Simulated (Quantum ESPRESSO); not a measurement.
# Angle-resolved view of monolayer T-TaS2, part 3 of 3

How far below the vacuum do the levels of monolayer T-TaS2 lie, and where along the normal do they sit? The plain 1×1 cell leaves out the charge-density wave that the real sheet forms.

Quantum ESPRESSO 7.5; DFT, PBE, plane waves, ultrasoft GBRV pseudopotentials, scalar-relativistic (the session's first sound run).

So far, work function, upper face (eV): step 7 (planar potential and vacuum level) 5.01; step 10 (with spin–orbit coupling: planar potential) 5.01; step 13 (with PBEsol: planar potential) 5.06.

**14. With PBEsol**

Input file bands.in:

```
&control
  calculation = 'bands'
  prefix = 'pes'
  outdir = './tmp'
  pseudo_dir = './pp'
  verbosity = 'high'
/
&system
  ibrav = 0
  nat = 3
  ntyp = 2
  ecutwfc = 40.0
  ecutrho = 200.0
  occupations = 'smearing'
  nbnd = 21
  smearing = 'fd'
  degauss = 0.00147
  nspin = 2
  starting_magnetization(2) = -0.046
/
&electrons
  conv_thr = 1.8e-08
  mixing_beta = 0.3
  electron_maxstep = 120
  mixing_mode = 'local-TF'
  diago_full_acc = .true.
/
ATOMIC_SPECIES
S 32.0600 s_pbesol_v1.4.uspp.F.UPF
Ta 180.9479 ta_pbesol_v1.uspp.F.UPF
CELL_PARAMETERS angstrom
 3.350000240 0.000000000 0.000000000
 -1.675000120 2.901183960 0.000000000
 0.000000000 0.000000000 17.930001930
ATOMIC_POSITIONS crystal
S 0.333333330 0.666666670 0.585496010
Ta 0.000000000 0.000000000 0.500000000
S 0.666666670 0.333333330 0.414503990
K_POINTS crystal
48
 0.33333333 0.33333333 0.00000000 1
 0.31666667 0.31666667 0.00000000 1
 0.30000000 0.30000000 0.00000000 1
 0.28333333 0.28333333 0.00000000 1
 0.26666667 0.26666667 0.00000000 1
 0.25000000 0.25000000 0.00000000 1
 ! [... 40 more points ...]
 0.36666667 0.26666667 0.00000000 1
 0.35000000 0.30000000 0.00000000 1
```

On the command line:

```sh
> OMP_NUM_THREADS=1 mpirun -n 4 pw.x -nk 4 -in bands.in > bands.out
```

It took 58 s on 4 MPI ranks of Intel Xeon Platinum 8259CL at 2.50GHz (Skylake/Cascade Lake), shared host.

A(k,E), total, spin up over k along the path and E. Zero: Fermi level.

Ten even steps from '_' (0.02 eV⁻¹) to '@' (4.09 eV⁻¹), each cell a mean:
```
++..________::..__..--##%%##==::::::--**==::::::----..__::++
__::--::..__..++**++++==--==++--::::--..__________..::--::__
____..--==--::......__________::--::________::----::________
__..--::::--::__________________________::++==----====..____
::--________..--____________________--**++::______..::++++::
%%++::__________--::__________..==**==__________________::%%
..::++**++--------====..__..==**--____________________..--..
________::--==--====**@@%%@@++..____________________..::____
____________________....--::..::--::______________::::______
______________________==##++..____..----::......::..________
__________________..++--__::++--..______..::::--..__________
__________..----==++--______::==****==----------..__________
______..--::..::====----::----==....--==::......--..________
..::--::....--==--______..______::______::--------++==--::..
@@##==--++**--::::--::::----::--==++------::::......==++##@@
..::==%%++....--....==========..__::::..--++++++++++**==::..
__::--....----..----..________::--::====::..--====::..::--__
%%++----++****++..______________..--==------::....::----++%%
::------::____..----..______..::--::..--::____________..--::
____________________::------::..________..--..____..--::____
____________________________________________::----::________
____________________________________________________________
```
Columns: k along the path (Å⁻¹) from 0 to 2.96; rows upwards: E (eV) from -7.7 to 4.47.

Peaks of A(k,E) at the labelled points: for each region the eleven nearest the zero at most, each over 6 % of that point's highest, and the highest may be left out; weight and spread sum the levels within three half widths or 0.3 eV, so near peaks share levels. Peaks of the spectral function, the first 40 of 62 rows:

```csv
point,weight on,E (eV),A (1/eV),weight near the peak,rms spread of levels (eV)
K,total,-5.32,14.31,6,0.084
K,total,-3.62,14.8,6,0.071
K,total,1.4,8.503,6,0.109
K,total,1.62,13.68,6,0.109
K,total,4.38,12.76,4,0
K,top,-5.32,3.889,1.689,0.086
K,top,-3.62,4.274,1.867,0.074
K,top,1.62,2.128,0.765,0.082
K,top,4.38,2.337,0.733,0
K,middle,-5.32,2.642,1.002,0.075
K,middle,-3.64,3.772,1.256,0.041
K,middle,1.4,4.981,3.282,0.112
K,middle,1.62,7.118,3.282,0.112
K,middle,4.38,5.352,1.677,0
Γ,total,-6.3,6.387,2,0
Γ,total,-3.86,12.72,4,0
Γ,total,-2.68,6.469,2,0
Γ,total,-0.72,13.02,4,0
Γ,total,0.1,13.75,6,0.121
Γ,total,0.34,8.25,6,0.121
Γ,total,4.02,13.63,6,0.133
Γ,total,4.28,8.324,6,0.133
Γ,top,-6.3,1.507,0.472,0
Γ,top,-3.86,2.034,0.637,0
Γ,top,-2.68,1.868,0.582,0
Γ,top,-0.72,4.63,1.443,0
Γ,top,0.1,1.089,0.683,0.125
Γ,top,0.34,1.501,0.683,0.125
Γ,top,4.02,3.851,1.672,0.132
Γ,top,4.28,2.256,1.672,0.132
Γ,middle,-6.3,2.748,0.862,0
Γ,middle,-3.86,5.425,1.712,0
Γ,middle,-2.68,1.021,0.306,0
Γ,middle,-0.72,0.775,0.198,0
Γ,middle,0.1,8.093,3.05,0.1
Γ,middle,4.02,4.512,1.495,0.066
M,total,-6.84,6.403,2,0
M,total,-4.88,6.711,2,0
M,total,-4.38,6.919,2,0
M,total,-3.9,6.757,2,0
```

Levels are drawn here with a half width of 0.1 eV, so heights of A(k,E) don't compare between steps with other widths.

**15. Constant-energy maps: self-consistent run**

This step: DFT, PBE, plane waves, ultrasoft GBRV pseudopotentials, scalar-relativistic (Quantum ESPRESSO 7.5).

Analysers record intensity over the zone at fixed energy, so the same weights are taken on a square grid of wave vectors.

Input file scf.in:

```
&control
  calculation = 'scf'
  prefix = 'pes'
  outdir = './tmp'
  pseudo_dir = './pp'
  tprnfor = .true.
/
&system
  ibrav = 0
  nat = 3
  ntyp = 2
  ecutwfc = 40.0
  ecutrho = 200.0
  occupations = 'smearing'
  nbnd = 21
  smearing = 'fd'
  degauss = 0.00147
  nspin = 2
  starting_magnetization(2) = -0.046
/
&electrons
  conv_thr = 1.8e-08
  mixing_beta = 0.3
  electron_maxstep = 120
  mixing_mode = 'local-TF'
/
ATOMIC_SPECIES
S 32.0600 s_pbe_v1.4.uspp.F.UPF
Ta 180.9479 ta_pbe_v1.uspp.F.UPF
CELL_PARAMETERS angstrom
 3.350000240 0.000000000 0.000000000
 -1.675000120 2.901183960 0.000000000
 0.000000000 0.000000000 17.930001930
ATOMIC_POSITIONS crystal
S 0.333333330 0.666666670 0.585496010
Ta 0.000000000 0.000000000 0.500000000
S 0.666666670 0.333333330 0.414503990
K_POINTS automatic
12 12 1 0 0 0
```

On the command line:

```sh
> OMP_NUM_THREADS=1 mpirun -n 4 pw.x -nk 4 -in scf.in > scf.out
```

The job ended after 65 s (4 MPI ranks; 4.3 min of CPU time).

Numbers from this step:

```yaml
free_energy: -2589.2133 eV
fermi_energy: 0.1443 eV
site_moments: 0, 0.0013, 0 μB
```

**16. Constant-energy maps**

Changes to bands.in since step 14:

```diff
@@ -28,4 +28,4 @@
 ATOMIC_SPECIES
-S 32.0600 s_pbesol_v1.4.uspp.F.UPF
-Ta 180.9479 ta_pbesol_v1.uspp.F.UPF
+S 32.0600 s_pbe_v1.4.uspp.F.UPF
+Ta 180.9479 ta_pbe_v1.uspp.F.UPF
 CELL_PARAMETERS angstrom
@@ -39,11 +39,11 @@
 K_POINTS crystal
-48
- 0.33333333 0.33333333 0.00000000 1
- 0.31666667 0.31666667 0.00000000 1
- 0.30000000 0.30000000 0.00000000 1
- 0.28333333 0.28333333 0.00000000 1
- 0.26666667 0.26666667 0.00000000 1
- 0.25000000 0.25000000 0.00000000 1
- ! [... 40 more points ...]
- 0.36666667 0.26666667 0.00000000 1
- 0.35000000 0.30000000 0.00000000 1
+122
+ 0.28395390 -0.26209080 0.00000000 1
+ 0.35555850 -0.29789310 0.00000000 1
+ 0.42716310 -0.33369540 0.00000000 1
+ 0.49876770 -0.36949770 0.00000000 1
+ -0.42962770 -0.40530000 0.00000000 1
+ -0.35802300 -0.44110230 0.00000000 1
+ ! [... 114 more points ...]
+ -0.07160460 0.03580230 0.00000000 1
+ 0.00000000 0.00000000 0.00000000 1
```

On the command line:

```sh
> OMP_NUM_THREADS=1 mpirun -n 4 pw.x -nk 4 -in bands.in > bands.out
```

Wall time 2.1 min (4 MPI ranks).

A(k, E = -0.30 eV), top over kx and ky. Zero: Fermi level; centre [0, 0, 0]; axes [1, 0, 0], [0, 1, 0].

Values in eV⁻¹, 12 rows by 16 columns, each cell a mean:
```
0.16 0.17 0.40 0.07 0.01 0.01 0.15 0.06 0.06 0.15 0.01 0.01 0.07 0.40 0.17 0.16
0.22 0.08 0.03 0.01 0.00 0.01 0.24 0.05 0.05 0.24 0.01 0.00 0.01 0.03 0.08 0.22
0.21 0.12 0.72 0.14 0.06 0.02 0.12 0.08 0.08 0.12 0.02 0.06 0.14 0.72 0.12 0.21
0.40 0.05 0.03 0.13 0.49 0.28 0.14 0.47 0.47 0.14 0.28 0.49 0.13 0.03 0.05 0.40
0.07 0.20 0.42 0.14 0.06 0.46 0.13 0.23 0.23 0.13 0.46 0.06 0.14 0.42 0.20 0.07
0.01 0.01 0.14 0.09 0.18 0.26 0.11 0.10 0.10 0.11 0.26 0.18 0.09 0.14 0.01 0.01
0.01 0.01 0.14 0.09 0.18 0.26 0.11 0.10 0.10 0.11 0.26 0.18 0.09 0.14 0.01 0.01
0.07 0.20 0.42 0.14 0.06 0.46 0.13 0.23 0.23 0.13 0.46 0.06 0.14 0.42 0.20 0.07
0.40 0.05 0.03 0.13 0.49 0.28 0.14 0.47 0.47 0.14 0.28 0.49 0.13 0.03 0.05 0.40
0.21 0.12 0.72 0.14 0.06 0.02 0.12 0.08 0.08 0.12 0.02 0.06 0.14 0.72 0.12 0.21
0.22 0.08 0.03 0.01 0.00 0.01 0.24 0.05 0.05 0.24 0.01 0.00 0.01 0.03 0.08 0.22
0.16 0.17 0.40 0.07 0.01 0.01 0.15 0.06 0.06 0.15 0.01 0.01 0.07 0.40 0.17 0.16
```
Columns: kx (Å⁻¹) from -1.34 to 1.34; rows upwards: ky (Å⁻¹) from -1.34 to 1.34.

A(k, E = -0.80 eV), top over kx and ky. Zero: Fermi level; centre [0, 0, 0]; axes [1, 0, 0], [0, 1, 0].

Values in eV⁻¹, 12 rows by 16 columns, each cell a mean:
```
0.17 0.11 0.03 0.01 0.01 0.01 0.09 0.36 0.36 0.09 0.01 0.01 0.01 0.03 0.11 0.17
0.03 0.02 0.01 0.00 0.00 0.00 0.16 0.62 0.62 0.16 0.00 0.00 0.00 0.01 0.02 0.03
0.29 0.23 0.21 0.04 0.01 0.01 0.07 0.34 0.34 0.07 0.01 0.01 0.04 0.21 0.23 0.29
0.18 0.27 0.58 0.23 0.16 0.02 0.03 0.27 0.27 0.03 0.02 0.16 0.23 0.58 0.27 0.18
0.01 0.05 0.73 0.23 0.32 0.16 0.04 0.05 0.05 0.04 0.16 0.32 0.23 0.73 0.05 0.01
0.00 0.00 0.01 0.04 0.07 0.06 0.07 0.75 0.75 0.07 0.06 0.07 0.04 0.01 0.00 0.00
0.00 0.00 0.01 0.04 0.07 0.06 0.07 0.75 0.75 0.07 0.06 0.07 0.04 0.01 0.00 0.00
0.01 0.05 0.73 0.23 0.32 0.16 0.04 0.05 0.05 0.04 0.16 0.32 0.23 0.73 0.05 0.01
0.18 0.27 0.58 0.23 0.16 0.02 0.03 0.27 0.27 0.03 0.02 0.16 0.23 0.58 0.27 0.18
0.29 0.23 0.21 0.04 0.01 0.01 0.07 0.34 0.34 0.07 0.01 0.01 0.04 0.21 0.23 0.29
0.03 0.02 0.01 0.00 0.00 0.00 0.16 0.62 0.62 0.16 0.00 0.00 0.00 0.01 0.02 0.03
0.17 0.11 0.03 0.01 0.01 0.01 0.09 0.36 0.36 0.09 0.01 0.01 0.01 0.03 0.11 0.17
```
Columns: kx (Å⁻¹) from -1.34 to 1.34; rows upwards: ky (Å⁻¹) from -1.34 to 1.34.

Levels are drawn here with a half width of 0.08 eV, so heights of A(k,E) don't compare between steps with other widths.

In the map at -0.30 eV the intensity peaks 1.24 Å⁻¹ from the map's centre (the map runs past the first zone), and 9 % of the points pass 30 % of that peak; the grid step of 0.13 Å⁻¹ is coarse against sharp contours.

**17. What came out**

```json
{
  "work function": "5.01 eV"
}
```

In words: The Fermi level of monolayer T-TaS2 lies 5.01 eV below the vacuum. This material forms a charge-density wave below an ordering temperature, which the 1×1 cell can't hold. The k-mesh is coarse for a metal, so the DOS at the Fermi level and fine peaks carry mesh artefacts. The in-plane lattice is the parent's, not this functional's own. Small or evenly spaced maxima in the DOS and spectra can be ripples of the k-mesh.

[Logs are printed without paths, hosts, clocks, repeated set-up lines and the standing remarks that a program may print on its own settings, such as how far it seeks lower states.]

[Hosts, paths, dates, database ids (printed as entryN), source tags and the programs' standing remarks are cut or masked in the printed files.]

[Maps of the electrostatic potential energy from the unnamed code leave out the sawtooth potential of an applied field or a dipole correction, so their vacuum need not be flat; work functions include it.]
